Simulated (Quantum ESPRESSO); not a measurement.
# SiC (Moissanite 3C): potentials for phonons, part 2 of 3

Wanted: the same phonon run on SiC (Moissanite 3C) at several levels.

Quantum ESPRESSO 7.5; DFT LDA, scalar-relativistic, plane waves, PseudoDojo norm-conserving pseudopotentials.

So far. Step 2 (A first look): A gap of 1.3 eV opens on this mesh, so the crystal is taken as an insulator; the start stands at -5.0 GPa. Step 4 (Self-consistent run for the response): The cell stands at -0.016 GPa, close enough for phonons. The relaxed cell has a = 4.325 Å (conventional setting).

**5. Zone-centre response**

At q = 0 one unit cell holds all displacements; symmetry groups them into irreducible representations that are solved one by one. The response to a field gives ε∞ and the Born charges, which polar modes need.

Contents of ph.in:

```
phonons
 &inputph
    prefix='x',
    outdir='./tmp',
    fildyn='g.dyn',
    tr2_ph=1.0d-18,
    epsil=.true.,
 /
0.000000000000 0.000000000000 0.000000000000
```

On the command line:

```
> OMP_NUM_THREADS=1 mpirun -n 4 ph.x -nk 4 -in ph.in > ph.out
```

What it wrote:

```text
[banners, grids, parts of the stress and lines that vanish by symmetry left out]
[banner, memory and clock lines left out]
Program PHONON v.7.5

     ./tmp/x.save/

     IMPORTANT: XC functional enforced from input :
     Exchange-correlation= PW
                           (   1   4   0   0   0   0   0)
     Any further DFT definition will be discarded
     Please, verify this is what you really want

     G-vector sticks info

     Reading collected, re-writing distributed wavefunctions in ./tmp/

     Number and degeneracy of irreps per q-point
       N         xq(1)         xq(2)         xq(3)   N irreps
       1   0.000000000   0.000000000   0.000000000       2
        3   3

     Calculation of q =    0.0000000   0.0000000   0.0000000

     phonons

     bravais-lattice index     =            0
     lattice parameter (alat)  =       5.7796  a.u.
     unit-cell volume          =     136.5110 (a.u.)^3
     number of atoms/cell      =            2
     number of atomic types    =            2
     kinetic-energy cut-off    =      82.0000  Ry
     charge density cut-off    =     328.0000  Ry
     convergence threshold     =      1.0E-18
     beta                      =       0.7000
     number of iterations used =            4
     Exchange-correlation= PW
                           (   1   4   0   0   0   0   0)

     celldm(1)=    5.77955  celldm(2)=    0.00000  celldm(3)=    0.00000
     celldm(4)=    0.00000  celldm(5)=    0.00000  celldm(6)=    0.00000

     crystal axes: (cart. coord. in units of alat)
               a(1) = ( -0.7071  0.0000  0.7071 )
               a(2) = (  0.0000  0.7071  0.7071 )
               a(3) = ( -0.7071  0.7071  0.0000 )

     reciprocal axes: (cart. coord. in units 2 pi/alat)
               b(1) = ( -0.7071 -0.7071  0.7071 )
               b(2) = (  0.7071  0.7071  0.7071 )
               b(3) = ( -0.7071  0.7071 -0.7071 )

     Atoms inside the unit cell:

     Cartesian axes

     site n.  atom      mass           positions (alat units)
        1  Si     28.0850   tau(    1) = (    0.00000    0.00000    0.00000  )
        2  C      12.0110   tau(    2) = (   -0.35355    0.35355    0.35355  )

     Computing dynamical matrix for
                    q = (   0.0000000   0.0000000   0.0000000 )

     25 Sym.Ops. (with q -> -q+G )

     G cutoff =  277.5253  (  13731 G-vectors)     FFT grid: ( 36, 36, 36)
     number of k points=    72
                       cart. coord. in units 2pi/alat
        k(    1) = (   0.0000000   0.0000000   0.0000000), wk =   0.0011574
        k(    2) = (  -0.0589256   0.0589256  -0.0589256), wk =   0.0092593
        k(    3) = (  -0.1178511   0.1178511  -0.1178511), wk =   0.0092593
        [... further k-points left out ...]

     PseudoPot. # 1 for Si read from file:
     ./pseudo/Si.upf
     Pseudo is Norm-conserving + core correction, Zval =  4.0
     Using radial grid of 1510 points,  6 beta functions with:
                l(1) =   0
                l(2) =   0
                l(3) =   1
                l(4) =   1
                l(5) =   2
                l(6) =   2

     PseudoPot. # 2 for C  read from file:
     ./pseudo/C.upf
     Pseudo is Norm-conserving + core correction, Zval =  4.0
     Using radial grid of 1234 points,  4 beta functions with:
                l(1) =   0
                l(2) =   0
                l(3) =   1
                l(4) =   1

     Mode symmetry, T_d (-43m)  point group:

     Electric field:
     Dielectric constant
     Born effective charges as d Force / d E

     Atomic displacements:
     There are    2 irreducible representations

     Representation     1      3 modes -  To be done

     Representation     2      3 modes -  To be done

     Alpha used in Ewald sum =   2.8000

     Electric Fields Calculation

      iter #   1   av.it.:   6.8
      thresh= 1.000E-02 alpha_mix =  0.700 |ddv_scf|^2 =  7.689E-08

      iter #   2   av.it.:  11.5
      thresh= 2.773E-05 alpha_mix =  0.700 |ddv_scf|^2 =  7.599E-10

      iter #   3   av.it.:  11.8
      thresh= 2.757E-06 alpha_mix =  0.700 |ddv_scf|^2 =  4.043E-11

      iter #   4   av.it.:  11.9
      thresh= 6.359E-07 alpha_mix =  0.700 |ddv_scf|^2 =  2.773E-13

      iter #   5   av.it.:  11.2
      thresh= 5.266E-08 alpha_mix =  0.700 |ddv_scf|^2 =  3.791E-15

      iter #   6   av.it.:  11.0
      thresh= 6.157E-09 alpha_mix =  0.700 |ddv_scf|^2 =  5.980E-17

      iter #   7   av.it.:  11.7
      thresh= 7.733E-10 alpha_mix =  0.700 |ddv_scf|^2 =  1.743E-20

     End of electric fields calculation

          Dielectric constant in cartesian axis

          (       6.878381809       0.000000000       0.000000000 )
          (       0.000000000       6.878381809       0.000000000 )
          (      -0.000000000       0.000000000       6.878381809 )

          Effective charges (d Force / dE) in cartesian axis without acoustic sum rule applied (asr)

           atom    1  Si    Mean Z*:        2.72210
      Ex  (        2.72210       -0.00000       -0.00000 )
      Ey  (       -0.00000        2.72210        0.00000 )
      Ez  (       -0.00000        0.00000        2.72210 )
           atom    2  C     Mean Z*:       -2.72355
      Ex  (       -2.72355        0.00000        0.00000 )
      Ey  (        0.00000       -2.72355       -0.00000 )
      Ez  (        0.00000       -0.00000       -2.72355 )

          Effective charges Sum: Mean:       -0.00145
             -0.00145        0.00000        0.00000
              0.00000       -0.00145       -0.00000
              0.00000       -0.00000       -0.00145

          Effective charges (d Force / dE) in cartesian axis with asr applied:
           atom    1  Si    Mean Z*:        2.72283
      E*x (        2.72283       -0.00000       -0.00000 )
      E*y (       -0.00000        2.72283        0.00000 )
      E*z (       -0.00000        0.00000        2.72283 )
           atom    2  C     Mean Z*:       -2.72283
      E*x (       -2.72283        0.00000        0.00000 )
      E*y (        0.00000       -2.72283       -0.00000 )
      E*z (        0.00000       -0.00000       -2.72283 )

     Representation #   1 modes #   1   2   3

     Self-consistent Calculation

      iter #   1   av.it.:   7.3
      thresh= 1.000E-02 alpha_mix =  0.700 |ddv_scf|^2 =  2.144E-07

      iter #   2   av.it.:  11.8
      thresh= 4.631E-05 alpha_mix =  0.700 |ddv_scf|^2 =  2.194E-09

      iter #   3   av.it.:  12.0
      thresh= 4.684E-06 alpha_mix =  0.700 |ddv_scf|^2 =  4.777E-11

      iter #   4   av.it.:  12.0
      thresh= 6.911E-07 alpha_mix =  0.700 |ddv_scf|^2 =  2.468E-13

      iter #   5   av.it.:  11.6
      thresh= 4.968E-08 alpha_mix =  0.700 |ddv_scf|^2 =  5.023E-15

      iter #   6   av.it.:  11.7
      thresh= 7.088E-09 alpha_mix =  0.700 |ddv_scf|^2 =  2.788E-17

      iter #   7   av.it.:  11.7
      thresh= 5.280E-10 alpha_mix =  0.700 |ddv_scf|^2 =  1.615E-19

     End of self-consistent calculation

     Convergence has been achieved

     Representation #   2 modes #   4   5   6

     Self-consistent Calculation

      iter #   1   av.it.:   5.9
      thresh= 1.000E-02 alpha_mix =  0.700 |ddv_scf|^2 =  6.229E-09

      iter #   2   av.it.:  11.8
      thresh= 7.893E-06 alpha_mix =  0.700 |ddv_scf|^2 =  2.874E-10

      iter #   3   av.it.:  11.7
      thresh= 1.695E-06 alpha_mix =  0.700 |ddv_scf|^2 =  1.031E-11

      iter #   4   av.it.:  11.9
      thresh= 3.211E-07 alpha_mix =  0.700 |ddv_scf|^2 =  6.692E-14

      iter #   5   av.it.:  11.9
      thresh= 2.587E-08 alpha_mix =  0.700 |ddv_scf|^2 =  1.741E-15

      iter #   6   av.it.:  12.2
      thresh= 4.172E-09 alpha_mix =  0.700 |ddv_scf|^2 =  5.135E-18

      iter #   7   av.it.:  11.8
      thresh= 2.266E-10 alpha_mix =  0.700 |ddv_scf|^2 =  1.599E-19

     End of self-consistent calculation

     Convergence has been achieved

     Number of q in the star =    1
     List of q in the star:
          1   0.000000000   0.000000000   0.000000000

          Dielectric constant in cartesian axis

          (       6.878381809       0.000000000       0.000000000 )
          (       0.000000000       6.878381809       0.000000000 )
          (      -0.000000000       0.000000000       6.878381809 )

          Effective charges (d Force / dE) in cartesian axis without acoustic sum rule applied (asr)

           atom    1  Si    Mean Z*:        2.72210
      Ex  (        2.72210       -0.00000       -0.00000 )
      Ey  (       -0.00000        2.72210        0.00000 )
      Ez  (       -0.00000        0.00000        2.72210 )
           atom    2  C     Mean Z*:       -2.72355
      Ex  (       -2.72355        0.00000        0.00000 )
      Ey  (        0.00000       -2.72355       -0.00000 )
      Ez  (        0.00000       -0.00000       -2.72355 )

          Effective charges Sum: Mean:       -0.00145
             -0.00145        0.00000        0.00000
              0.00000       -0.00145       -0.00000
              0.00000       -0.00000       -0.00145

          Effective charges (d Force / dE) in cartesian axis with asr applied:
           atom    1  Si    Mean Z*:        2.72283
      E*x (        2.72283       -0.00000       -0.00000 )
      E*y (       -0.00000        2.72283        0.00000 )
      E*z (       -0.00000        0.00000        2.72283 )
           atom    2  C     Mean Z*:       -2.72283
      E*x (       -2.72283        0.00000        0.00000 )
      E*y (        0.00000       -2.72283       -0.00000 )
      E*z (        0.00000       -0.00000       -2.72283 )

     Diagonalizing the dynamical matrix

     q = (    0.000000000   0.000000000   0.000000000 )

 **************************************************************************
     freq (    1) =      -0.033346 [THz] =      -1.112287 [cm-1]
     freq (    2) =      -0.033346 [THz] =      -1.112287 [cm-1]
     freq (    3) =      -0.033346 [THz] =      -1.112287 [cm-1]
     freq (    4) =      23.933136 [THz] =     798.323485 [cm-1]
     freq (    5) =      23.933136 [THz] =     798.323485 [cm-1]
     freq (    6) =      23.933136 [THz] =     798.323485 [cm-1]
 **************************************************************************

     Mode symmetry, T_d (-43m)  point group:

     freq (   1-   3) =         -1.1  [cm-1]   --> T_2  G_15 P_4   I+R
     freq (   4-   6) =        798.3  [cm-1]   --> T_2  G_15 P_4   I+R
```

Elapsed: 62 s, on 4 MPI ranks of Arm Neoverse V1, shared host; 4.1 min of CPU time.

This step gave:

```yaml
miss_of_the_charge_sum_rule: 0.001450 e
largest_acoustic_frequency_at_the_zone_centre_before_the_sum_rule: -1.11 cm⁻¹
highest_optical_zone_centre_mode_no_lo_to_term: 798.3 cm⁻¹
lowest_optical_zone_centre_mode: 798.3 cm⁻¹
mean_high_frequency_dielectric_constant: 6.878
largest_born_charge_in_size_third_of_the_trace: 2.724 e
```

Born charge (rows field, columns displacement), before the sum rule (e), principal values of the symmetric part by kind of site:

| atom | atoms with these values | low | middle | high | mean |
| --- | --- | --- | --- | --- | --- |
| Si1 | 1 | 2.72 | 2.72 | 2.72 | 2.72 |
| C2 | 1 | -2.72 | -2.72 | -2.72 | -2.72 |

In full for Si1:

```
2.72 0.00 0.00
0.00 2.72 0.00
0.00 0.00 2.72
```

High-frequency dielectric tensor:

```
6.88 0.00 0.00
0.00 6.88 0.00
0.00 0.00 6.88
```

The acoustic modes at Γ come out as far as 1.1 cm⁻¹ from zero, where they should vanish, a small numerical error; the Born charges miss their sum rule by 0.0014 e, which is good.

**6. Zone-centre analysis**

A rigid shift of the crystal must cost nothing, but grids and finite bases break this; the acoustic sum rule is imposed before the matrix is diagonalised again. With Born charges the intensities follow, and the static dielectric tensor.

Contents of dynmat.in:

```
 &input
    fildyn='g.dyn',
    asr='simple',
    fileig='dynmat.eig',
    lperm=.true.,
 /
```

On the command line:

```
> dynmat.x -in dynmat.in > dynmat.out
```

What it wrote:

```text
[banner, memory and clock lines left out]
Program DYNMAT v.7.5

     Reading Dynamical Matrix from file g.dyn
     ...Force constants read
     ...epsilon and Z* read
     A direction for q was not specified:TO-LO splitting will be absent

     Polarizability (A^3 units)
     multiply by 0.337899 for Clausius-Mossotti correction
         9.462785    0.000000   -0.000000
         0.000000    9.462785    0.000000
         0.000000    0.000000    9.462785

     IR activities are in (D/A)^2/amu units

# mode   [cm-1]    [THz]      IR
    1     -0.00   -0.0000    0.0000
    2      0.00    0.0000    0.0000
    3      0.00    0.0000    0.0000
    4    798.33   23.9332   20.3309
    5    798.33   23.9332   20.3309
    6    798.33   23.9332   20.3309

Electronic dielectric permittivity tensor (relative, adimensional)
         6.878382    0.000000   -0.000000
         0.000000    6.878382    0.000000
         0.000000    0.000000    6.878382

 ... with zone-center polar mode contributions
        10.241780   -0.000000    0.000000
        -0.000000   10.241780   -0.000000
         0.000000   -0.000000   10.241780
```

It took 0.45 s on 1 thread.

Numbers from this step:

- mean static dielectric constant: 10.24

Unit eigenvectors of the mass-weighted matrix after the sum rule; no LO-TO term. Modes at Γ, with each element's share of the kinetic energy:

| mode | frequency (cm⁻¹) | symmetry | Si % | C % |
| --- | --- | --- | --- | --- |
| 1 | 0.0 | acoustic | 70 | 30 |
| 2 | 0.0 | acoustic | 70 | 30 |
| 3 | 0.0 | acoustic | 70 | 30 |
| 4 | 798.3 | T2 | 30 | 70 |
| 5 | 798.3 | T2 | 30 | 70 |
| 6 | 798.3 | T2 | 30 | 70 |

Displacements in mode 6 (798.3 cm⁻¹), the largest set to 1:
```
Si1  0.00  0.00 -0.43
C2   0.00  0.00  1.00
```

Degenerate modes summed, no LO-TO term. Infrared lines, with heights relative to the strongest:

```csv
position (cm⁻¹),lines merged,label,"IR intensity, relative"
798,3,T2,100
```

Static dielectric tensor (ions relaxed, fixed cell):

```
10.24  0.00  0.00
 0.00 10.24  0.00
 0.00  0.00 10.24
```

The rule moves no optical mode by more than 0.1 cm⁻¹.

**7. The LO-TO splitting (1 0 0)**

A longitudinal polar mode sets up a macroscopic field that stiffens it; the term hangs on the direction from which q goes to zero.

Contents of dynmat.in:

```
 &input
    fildyn='g.dyn',
    asr='simple',
    fileig='dynmat.eig',
    q(1)=1.0,
    q(2)=0.0,
    q(3)=0.0,
 /
```

On the command line:

```
> dynmat.x -in dynmat.in > dynmat.out
```

What it wrote:

```text
[banner, memory and clock lines left out]
Program DYNMAT v.7.5

     Reading Dynamical Matrix from file g.dyn
     ...Force constants read
     ...epsilon and Z* read

     Polarizability (A^3 units)
     multiply by 0.337899 for Clausius-Mossotti correction
         9.462785    0.000000   -0.000000
         0.000000    9.462785    0.000000
         0.000000    0.000000    9.462785

     IR activities are in (D/A)^2/amu units

# mode   [cm-1]    [THz]      IR
    1     -0.00   -0.0000    0.0000
    2      0.00    0.0000    0.0000
    3      0.00    0.0000    0.0000
    4    798.33   23.9332   20.3309
    5    798.33   23.9332   20.3309
    6    974.15   29.2042   20.3309
```

The job ended after 0.45 s (1 thread).

Numbers from this step:

| Item | Value |
| --- | --- |
| highest mode moved by the LO-TO term | 974.1 cm⁻¹ |

Zone-centre frequencies as printed; negative means imaginary. Modes:

| mode | frequency (cm⁻¹) |
| --- | --- |
| 1 | 0 |
| 2 | 0 |
| 3 | 0 |
| 4 | 798.3 |
| 5 | 798.3 |
| 6 | 974.1 |

The field moves one mode, from 798 to 974 cm⁻¹; the others stay.

**8. Relaxing the cell and atoms, LDA, JTH PAW**

Each level has its own equilibrium cell, and frequencies belong to that cell.

The potential files change with the level, under the same file names as before.

This step: DFT LDA, scalar-relativistic, plane waves, JTH PAW pseudopotentials (Quantum ESPRESSO 7.5).

Contents of relax.in:

```
 &control
    calculation='vc-relax',
    prefix='x',
    outdir='./tmp',
    pseudo_dir='./pseudo',
    tprnfor=.true.,
    tstress=.true.,
    forc_conv_thr=2.0d-05,
    etot_conv_thr=1.0d-07,
    nstep=40,
 /
 &system
    ibrav=0,
    nat=2,
    ntyp=2,
    ecutwfc=50.0,
    ecutrho=250.0,
    occupations='fixed',
    nbnd=6,
 /
 &electrons
    conv_thr=1.0d-11,
    mixing_beta=0.7,
    electron_maxstep=100,
 /
 &ions
 /
 &cell
    press_conv_thr=0.2,
 /
ATOMIC_SPECIES
 Si     28.0850  Si.upf
 C      12.0110  C.upf
CELL_PARAMETERS angstrom
    -2.162620712    0.000000000    2.162620712
     0.000000000    2.162620712    2.162620712
    -2.162620712    2.162620712    0.000000000
ATOMIC_POSITIONS crystal
 Si     0.000000000   0.000000000   0.000000000
 C      0.250000000   0.250000000   0.250000000
K_POINTS automatic
 12 12 12 0 0 0
```

On the command line:

```
> OMP_NUM_THREADS=1 mpirun -n 4 pw.x -nk 4 -in relax.in > relax.out
```

What it wrote:

```text
[banners, grids, parts of the stress and lines that vanish by symmetry left out]
[banner, memory and clock lines left out]
Program PWSCF v.7.5

[...]
kinetic-energy cutoff     =      50.0000  Ry
     charge density cutoff     =     250.0000  Ry
     scf convergence threshold =      1.0E-11
[...]
energy convergence thresh.=      1.0E-07
     force convergence thresh. =      2.0E-05
     press convergence thresh. =      2.0E-01
     Exchange-correlation= SLA PW NOGX NOGC
                           (   1   4   0   0   0   0   0)
[...]
24 Sym. Ops. (no inversion) found
[...]
number of k points=    72
[...]
c_bands:  3 eigenvalues not converged
[...]
End of self-consistent calculation
[...]
highest occupied, lowest unoccupied level (ev):     9.5778   10.8728
!    total energy              =     -62.51023930 Ry
[...]
charge density cutoff     =     250.0000  Ry
     scf convergence threshold =      1.0E-13
[...]
press convergence thresh. =      2.0E-01
     Exchange-correlation= SLA PW NOGX NOGC
                           (   1   4   0   0   0   0   0)
[...]
24 Sym. Ops. (no inversion) found
[...]
number of k points=    72
[...]
c_bands:  1 eigenvalues not converged
[...]
End of self-consistent calculation
[...]
highest occupied, lowest unoccupied level (ev):     9.5687   10.8644
!    total energy              =     -62.51024024 Ry
[...]
convergence has been achieved in  19 iterations
[...]
atom    1 type  1   force =    -0.00000000    0.00000000   -0.00000000
     atom    2 type  2   force =     0.00000000   -0.00000000    0.00000000
     Total force =     0.000000     Total SCF correction =     0.000000
[...]
total   stress  (Ry/bohr**3)                   (kbar)     P=        0.01
[...]
XML data file, charge density, pseudopotentials, collected wavefunctions
```

Run time: 8.1 s. Hardware: 4 MPI ranks.

Little changed from the start: no atom moved by 0.005 Å and no cell edge by 0.1 %.

Numbers from this step:

```yaml
volume_per_atom: 10.12 Å³
pressure: 0.001 GPa
gap_on_the_k_mesh: 1.296 eV
```

**9. Ground state, LDA, JTH PAW**

Contents of scf.in:

```
 &control
    calculation='scf',
    prefix='x',
    outdir='./tmp',
    pseudo_dir='./pseudo',
    tprnfor=.true.,
    tstress=.true.,
 /
 &system
    ibrav=0,
    nat=2,
    ntyp=2,
    ecutwfc=50.0,
    ecutrho=250.0,
    occupations='fixed',
    nbnd=6,
 /
 &electrons
    conv_thr=1.0d-12,
    mixing_beta=0.7,
    electron_maxstep=100,
 /
ATOMIC_SPECIES
 Si     28.0850  Si.upf
 C      12.0110  C.upf
CELL_PARAMETERS angstrom
    -2.163130272    0.000000000    2.163130272
     0.000000000    2.163130272    2.163130272
    -2.163130272    2.163130272    0.000000000
ATOMIC_POSITIONS crystal
 Si     0.000000000   0.000000000   0.000000000
 C      0.250000000   0.250000000   0.250000000
K_POINTS automatic
 12 12 12 0 0 0
```

On the command line:

```
> OMP_NUM_THREADS=1 mpirun -n 4 pw.x -nk 4 -in scf.in > scf.out
```

What it wrote:

```text
[banners, grids, parts of the stress and lines that vanish by symmetry left out]
[banner, memory and clock lines left out]
Program PWSCF v.7.5

[...]
kinetic-energy cutoff     =      50.0000  Ry
     charge density cutoff     =     250.0000  Ry
     scf convergence threshold =      1.0E-12
[...]
Exchange-correlation= SLA PW NOGX NOGC
                           (   1   4   0   0   0   0   0)
[...]
24 Sym. Ops. (no inversion) found
[...]
number of k points=    72
[...]
c_bands:  3 eigenvalues not converged
[...]
End of self-consistent calculation
[...]
highest occupied, lowest unoccupied level (ev):     9.5687   10.8644
!    total energy              =     -62.51024024 Ry
[...]
convergence has been achieved in  12 iterations
[...]
atom    1 type  1   force =     0.00000000    0.00000000   -0.00000000
     atom    2 type  2   force =     0.00000000   -0.00000000    0.00000000
     Total force =     0.000000     Total SCF correction =     0.000000
[...]
total   stress  (Ry/bohr**3)                   (kbar)     P=        0.01
[...]
XML data file, charge density, pseudopotentials, collected wavefunctions
```

Run time: 3.1 s. Hardware: 4 MPI ranks.

(Part 2 of 3 ends here.)

[Host names and launcher messages were left out of these logs when they were recorded.]

[Logs are printed without paths, hosts, clocks, repeated set-up lines and the standing remarks that a program may print on its own settings, such as how far it seeks lower states.]

[Hosts, paths, dates, database ids (printed as entryN), source tags and the programs' standing remarks are cut or masked in the printed files.]
